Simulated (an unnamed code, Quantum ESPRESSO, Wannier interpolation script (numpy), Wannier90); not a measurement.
# MnSi in the unnamed code and in Quantum ESPRESSO with Wannier90, part 2 of 2

The same cell of MnSi goes through two programs. Which numbers are robust?

unnamed code, and Quantum ESPRESSO with Wannier90; PBE, plane waves, spinors with spin–orbit coupling; Wannier interpolation.

So far. Step 4 (Sums over the zone): On the meshes from coarse to fine the Hall conductivity along the spin axis at 300 K reads -80, -164 and -174 S/cm. The last step changes it by about 6 %. Step 5 (The state with spin–orbit coupling, Quantum ESPRESSO): The largest moment ends at 1.1 μB, far under the largest typed one.

The database entry behind the starting cell differs from later determinations by our own check (0.1 to 0.3 % short, probably kX units), so it need not match the best structure at ambient conditions.

### 7. The interface to Wannier90

Level of this step: PBE plane-wave DFT on spinors with spin-orbit coupling, PseudoDojo norm-conserving fully relativistic potentials; Wannier functions (Quantum ESPRESSO).

Overlaps between neighbouring points give spreads and the position operator; the spin matrices serve the spin current.

The input, pw2wan.in:

```
&inputpp
  outdir = './tmp', prefix = 'w', seedname = 'w'
  write_mmn = .true., write_amn = .true., write_spn = .true., spn_formatted = .true.
/
```

Command:

```sh
OMP_NUM_THREADS=1 mpirun -n 8 pw2wannier90.x -in pw2wan.in > pw2wannier90.out
```

The program printed:

```text
[excerpt: banner, timings and solver notes left out]
[banner, memory and clock lines left out]
     Reading nscf_save data
     ./tmp/w.save/
     IMPORTANT: XC functional enforced from input :
     Exchange-correlation= PBE
                           (   1   4   3   4   0   0   0)
     Any further DFT definition will be discarded
     Please, verify this is what you really want
     Reading collected, re-writing distributed wavefunctions
      Spin CASE ( non-collinear )
  Wannier mode is: standalone
  -----------------
  *** Reading nnkp
  -----------------
[...]
0.138000    0.138000    0.138000  1  1  1    1.000000
[... cut ...]
  *** Compute  A projections
  Number of local k points =       27
  AMN calculated
  ---------------
  *** Compute  M
  ---------------
  Number of local k points =       27
  MMN calculated
  ------------------
  *** Compute  Spin
  ------------------
  Number of local k points =       27
  SPIN calculated
  *** Orbital terms are not computed
  *** SHC terms are not computed
  ----------------
  *** Write bands
  ----------------
  *** Plot info is not printed
  *** Parity info is not printed
  ------------
  *** Stop pp
  ------------
     Internal routines:
     Internal routines:
```

### 8. Wannier90

The subspace is chosen for smoothness across the zone with the frozen states kept; with no localisation steps the functions are the projections of the trial orbitals on that subspace.

The input, w.win:

```
num_wann = 104
num_bands = 210
exclude_bands = 1-32
dis_win_max = 55.01
dis_froz_max = 17.84
dis_num_iter = 100
dis_conv_tol = 1e-7
dis_mix_ratio = 0.8
num_iter = 0
conv_tol = 1e-6
conv_window = 4
num_print_cycles = 50
guiding_centres = true
spinors = true
spn_formatted = true
write_u_matrices = true
begin projections
f=0.138000,0.138000,0.138000:s;p;d
f=0.362000,0.862000,0.638000:s;p;d
f=0.638000,0.362000,0.862000:s;p;d
f=0.862000,0.638000,0.362000:s;p;d
f=0.846000,0.846000,0.846000:s;p
f=0.654000,0.154000,0.346000:s;p
f=0.346000,0.654000,0.154000:s;p
f=0.154000,0.346000,0.654000:s;p
end projections
begin unit_cell_cart
ang
 4.54800000 0.00000000 0.00000000
 0.00000000 4.54800000 0.00000000
 0.00000000 0.00000000 4.54800000
end unit_cell_cart
begin atoms_frac
Mn 0.13800000 0.13800000 0.13800000
Mn 0.36200000 0.86200000 0.63800000
Mn 0.63800000 0.36200000 0.86200000
Mn 0.86200000 0.63800000 0.36200000
Si 0.84600000 0.84600000 0.84600000
Si 0.65400000 0.15400000 0.34600000
Si 0.34600000 0.65400000 0.15400000
Si 0.15400000 0.34600000 0.65400000
end atoms_frac
mp_grid = 3 3 3
begin kpoints
 0.0000000000 0.0000000000 0.0000000000
 0.0000000000 0.0000000000 0.3333333333
 0.0000000000 0.0000000000 0.6666666667
 ... (the rest of the uniform mesh)
end kpoints
```

Command:

```sh
OMP_NUM_THREADS=1 mpirun -n 8 wannier90.x w > wannier90.out
```

The program printed:

```text
[excerpt: banners, tables of k-points and intermediate centres left out]
                                    SYSTEM
                                    ------
                              Lattice Vectors (Ang)
                    a_1     4.548000   0.000000   0.000000
                    a_2     0.000000   4.548000   0.000000
                    a_3     0.000000   0.000000   4.548000
                   Unit Cell Volume:      94.07221  (Ang^3)
                        Reciprocal-Space Vectors (Ang^-1)
                    b_1     1.381527   0.000000   0.000000
[...]
 All done: wannier90 exiting
```

Wannier90's subspace iteration was stopped at its cap, which is common practice; the check of the interpolation is the first test of the model.

Numbers from this step:

* gauge-invariant spread: 69.56 Å²
* diagonal spread: 0.01035 Å²
* off-diagonal spread: 61.38 Å²
* total spread: 131.0 Å²

Interpolated by postw90 (geninterp) along a path through the zone, the model misses the run's bands near the Fermi energy by 14 meV r.m.s. (84 meV at most).

### 9. Berry-phase sums

The same sums are made on Wannier90's model.

A script takes Wannier90's subspace and gauge as they are, with no iterations of its own, and reads the exact spin matrices. Pairs of states closer than 0.02 eV are damped in the spin and orbital sums (the key broadening serves the optics alone). Meshes are rounded to multiples of the Wannier mesh, and the results are averaged over the point group, which imposes its zeros and equalities. The key l_leaves_out drops the listed p shells from the orbital operator. Vectors are given as (σ_yz, σ_zx, σ_xy). The axis is that of the majority spin, which the programs print as a positive magnetization (up less down electrons); the magnetic moment of electrons points against their spin, so papers that count along it give the other sign.

The input, berry.in:

```
seed = w
model = wannier90
reduce_mesh = true
fermi_energy = 15.84414
temperature = 300
threads = 8
electrons = 44
moments = 0.763 0.763 0.001  0.763 0.763 -0.001  0.763 0.764 -0.001  0.763 0.764 0.001  -0.036 -0.036 -0.000  -0.036 -0.036 0.000  -0.036 -0.036 -0.000  -0.036 -0.036 0.000
meshes = 12 12 12  24 24 24  36 36 36
outer_window = 2.74 55.01
frozen_window = 2.74 17.84
l_leaves_out = 2 5 8 11  # p shells of the metals
broadening = 0.2
plane = -0.0 -0.5 -0.5  0 1 0  0 0 1
plane_points = 61
node_window = 0.2
node_mesh = 10
```

Command:

```sh
python berry.py berry.in
```

The program printed:

```text
Wannier interpolation of Berry-phase quantities

 bands 210, functions 104, k-points 27 (3 3 3), neighbours 6
 states in the outer window: 202 to 209; frozen: 54 to 55
 subspace: Omega_I = 69.5615 A^2 [...]; least singular value of the projections 2.74e-01; [...]; share on the trial orbitals 0.9453
 total spread 130.9508 A^2
   n      centre (A)                     spread (A^2)
   1    0.6210    0.6208    0.6208     2.0230
   2    0.6209    0.6208    0.6208     2.0229
   3    0.5529    0.6881    0.6843     1.9534
   4    0.5528    0.6873    0.6838     1.9533
   5    0.6830    0.5520    0.6868     1.9534
   6    0.6830    0.5519    0.6869     1.9532
[...]
sums are averaged over 2 operations of the point group (1 with time reversal)
 Fermi level of the model for 44 electrons at 300 K: 15.8111 eV (-33 meV from the typed one)
 model ready after 34 s

 anomalous Hall conductivity at the Fermi level (S/cm)
   mesh            T = 0: yz          zx          xy    |  T: yz          zx          xy       seconds   points summed
   12   12   12        -32.8        -5.0         0.0  |      -107.4       -61.4         0.0      10.3      1728
   24   24   24       -256.5      -177.6         0.0  |       -87.6      -114.3         0.0      48.8      8640
   36   36   36        -97.3      -107.2         0.0  |      -126.8      -131.3         0.0     150.3     27216
 mesh 12 12 12: spin Hall z:xy x:yz y:zx       8.6     -36.2     -21.2; orbital    1779.4    1903.5    1857.3; Nernst   0.011  -0.305   0.000
 mesh 24 24 24: spin Hall z:xy x:yz y:zx       6.9     -34.4     -31.9; orbital    1845.3    1842.2    1835.1; Nernst   0.350  -0.335   0.000
 mesh 36 36 36: spin Hall z:xy x:yz y:zx       7.6     -36.4     -34.0; orbital    1851.8    1844.3    1840.2; Nernst  -0.185  -0.456   0.000
 largest part removed by the averaging on the shifted mesh 12 12 12 (noise of model and mesh): ahc 62, shc 22, ohc 17

 at the Fermi level, T = 300 K: states below 44.001, density of states 3.837 /eV a cell
 anomalous Nernst conductivity yz zx xy (A/(m K)):    -0.185    -0.456     0.000
 plasma energies xx yy zz (eV):    2.265    2.265    2.269
 spin moment of the model (muB):    2.835    2.835    0.000
 orbital moment about the atoms (muB):   0.0869   0.0872   0.0000
 spin Hall conductivity ((hbar/e) S/cm); rows current, columns field
   x         0.0        0.0       26.4
             0.0        0.0      -36.4
           -45.9       50.1        0.0
   y         0.0        0.0       53.7
             0.0        0.0      -39.4
           -34.0       26.1        0.0
   z        -2.1        7.6        0.0
            25.6        2.5        0.0
             0.0        0.0        0.0
 orbital (atom-centred) Hall conductivity ((hbar/e) S/cm); rows current, columns field
   x         0.0        0.0       -3.0
             0.0        0.0     1844.3
            12.2    -1954.0        0.0
   y         0.0        0.0    -1953.5
             0.0        0.0        1.7
          1840.2      -12.8        0.0
   z         7.0     1851.8        0.0
         -1952.0       -2.7        0.0
             0.0        0.0        1.9
 Berry curvature dipole D_ab:  -0.0689   0.0025   0.0000   0.0090   0.0248   0.0000   0.0000   0.0000  -0.0075

[...]
curvature map on 61 x 61 points: largest |Omega| x y z (A^2)       16.7       80.5      151.1

 touching points of neighbouring bands within 0.2 eV: 40 found (87 s; the search isn't exhaustive)
    k (fractional)              lower band  E-EF (eV)  Chern number
   0.1860  -0.2755   0.3413       45       0.140 line or unresolved
  -0.3084   0.2693   0.2713       45       0.144 line or unresolved
  -0.2759   0.3450  -0.0005       45       0.135 line or unresolved
   0.1920  -0.2758  -0.3391       45       0.140 line or unresolved
   0.4978  -0.4828   0.4931       43       0.085 line or unresolved
  -0.3096   0.2689  -0.2714       45       0.144 line or unresolved
  -0.4914  -0.2922  -0.4969       43      -0.075 line or unresolved
  -0.2851  -0.2732  -0.2937       45       0.141 line or unresolved
  -0.2901  -0.3851  -0.0016       46       0.183 line or unresolved
  -0.0002  -0.2953   0.3065       45       0.119 line or unresolved
   0.4972   0.1482  -0.4149       45      -0.115 line or unresolved
   0.0896   0.4445   0.4939       45      -0.192 line or unresolved
  -0.3610   0.2737   0.1666       45       0.144 line or unresolved
  -0.1802  -0.3212   0.2901       45       0.133 line or unresolved
   0.1051   0.3992  -0.2897       46       0.185 line or unresolved
   0.3257   0.3656   0.4990       45       0.128 line or unresolved
  -0.2651   0.2348   0.0018       44       0.103 line or unresolved
   0.2388  -0.3593  -0.3665       44      -0.052       -1
  -0.2863  -0.2615   0.3015       45       0.141 line or unresolved
   0.0857  -0.2524   0.2485       44       0.109 line or unresolved
  -0.2279  -0.3614  -0.3696       44      -0.057       -1
   0.4956   0.2160   0.3936       45      -0.033 line or unresolved
  -0.3701   0.2418  -0.3586       44      -0.051       -1
  -0.2330   0.3635   0.3792       44      -0.060       -1
  -0.3569  -0.3672   0.2357       44      -0.049       -1
   0.3992   0.4069   0.4155       42      -0.092       +1
   0.0891  -0.2492  -0.2516       44       0.109 line or unresolved
  -0.4774  -0.3915  -0.4617       44       0.098       +1
   0.3227   0.3242   0.3251       44       0.020       +1
  -0.3862  -0.4748  -0.4634       44       0.094       +1
  -0.4632  -0.4680  -0.3891       44       0.094       +1
  -0.3566  -0.3667  -0.2347       44      -0.049       -1
   0.2370  -0.3595   0.3677       44      -0.054       -1
  -0.4635  -0.4686   0.3876       44       0.092       +1
  -0.3734  -0.2318  -0.3594       44      -0.055       -1
   0.3746  -0.2262  -0.3659       44      -0.065       -1
  -0.3646   0.3700   0.2288       44      -0.062       -1
   0.3983   0.4069  -0.4157       42      -0.092       +1
  -0.2274  -0.3607   0.3695       44      -0.057       -1
  -0.3632   0.3681  -0.2299       44      -0.060       -1

 done after 388 s
```

Run time: 6.5 min. Hardware: 8 threads; peak memory 1.3 GiB; 34 min of CPU time.

Counting electrons on the dense mesh moves the Fermi energy by -33 meV from the typed one; the mesh and smearing of the self-consistent run and the miss of the model all enter. All sums of the script use the moved value.

The model follows the run's bands within 1.5 eV of the Fermi energy to 14 meV r.m.s. and 84 meV at worst, inside the 50 and 400 meV that were set as limits.

On the meshes from coarse to fine the Hall conductivity along the spin axis at 300 K reads -119, -143 and -183 S/cm. The last step changes it by about 22 %, so the sum is not converged.

### 10. The two chains compared

Potentials: norm-conserving in the unnamed code, norm-conserving in Quantum ESPRESSO (the same PseudoDojo files). Cutoffs 910 and 979.6 eV, self-consistent meshes 4×4×4 and 4×4×4, smearing 0.05 and 0.05 eV.

| quantity | unnamed code | Quantum ESPRESSO |
| --- | --- | --- |
| Hall conductivity along the spin axis (S/cm) | -174 | -183 |
| miss along the path near the Fermi energy, r.m.s. (eV) | 0.01694 | 0.0141 |

The runs together, line yz. The anomalous Hall conductivity, yz by shift of the Fermi energy, zero at the neutral filling:

```
shift of the Fermi energy (eV)  unnamed (S/cm)  Quantum ESPRESSO (S/cm)
                         -1.50           -222                     94.2
                         -1.40           -133                      257
                         -1.35            108                      245
                         -1.25            112                      206
                         -1.20            140                      228
                         -1.10            182                      185
                         -1.00            6.3                    -27.8
                         -0.95           -110                    -92.6
                         -0.85           -140                     -124
                         -0.75          -40.8                    -10.5
                         -0.70          -42.2                    -55.9
                         -0.60           -119                     -118
                         -0.55           -243                     -246
                         -0.45           -250                     -283
                         -0.35           -104                     -198
                         -0.30           -110                     -185
                         -0.20           -130                     -156
                         -0.10           -142                     -133
                         -0.05           -147                     -143
                          0.00           -121                     -127
                          0.05           -111                     -121
                          0.10           -110                     -118
                          0.20          -23.6                    -60.7
                          0.30           40.3                     39.8
                          0.35           27.1                     33.7
                          0.45           18.9                     30.9
                          0.55              7                     -7.9
                          0.60          -19.8                      -37
                          0.70            5.8                      4.3
                          0.75            2.3                     14.1
                          0.85           -7.9                     50.5
                          0.95          -20.5                     20.1
                          1.00          -15.4                      3.6
                          1.10            3.7                    -22.8
                          1.20          -22.9                    -15.5
                          1.25          -57.9                    -47.7
                          1.35          -69.4                    -51.1
                          1.40          -38.6                    -21.1
                          1.50          -11.2                     -2.5
```

### 11. What came out

| Property | Result |
| --- | --- |
| Hall conductivity along the spin axis, the unnamed code | -174 S/cm |
| Hall conductivity along the spin axis, Quantum ESPRESSO | -183 S/cm |

In words: The Hall conductivities, -174 and -183, differ by 4.9 % of the larger, which lies inside the last mesh step of the sums (43), so no difference between the programs is shown. In doubt for the unnamed code: the Hall value (not converged in the mesh). A shift of the Fermi energy by ±0.1 eV moves the largest component of the unnamed-code model between -147 and -110 S/cm. In doubt for Quantum ESPRESSO: the Hall value (not converged in the mesh). Over the scan the two curves (yz) lie furthest apart at a shift of -1.45 eV (-640 against 216), which is 134 % of the larger curve's peak. Both models are summed by one script on like meshes, so this tests the states and the Wannier functions, not the sum. The spin operators differ too: projected for the unnamed code, exact for Quantum ESPRESSO. The self-consistent runs give net moments of 4.15 and 4.17 μB a cell. No headline spin Hall value is taken, since the listed components don't have their spin along these moments. Only the intrinsic part is computed; wherever there are carriers, scattering adds side-jump and skew parts of either sign. The moments ended far under the typed ones, so the state and its Hall response may hang strongly on the settings.

[Logs and program files are shortened in this print: banners, set-up blocks, solver, clock and traceback lines can be left out without a mark of their own.]

[Logs are printed without paths, hosts, clocks, repeated set-up lines and the standing remarks that a program may print on its own settings, such as how far it seeks lower states.]

[Hosts, paths, dates, database ids (printed as entryN), source tags and the programs' standing remarks are cut or masked in the printed files.]

[Where a cell is said to come from a database of computed structures, the database is the Materials Project.]

[Lattice constants of own cells that a recipe calls measured were typed without a cited source.]

[This study's Quantum ESPRESSO runs used version 7.5.]
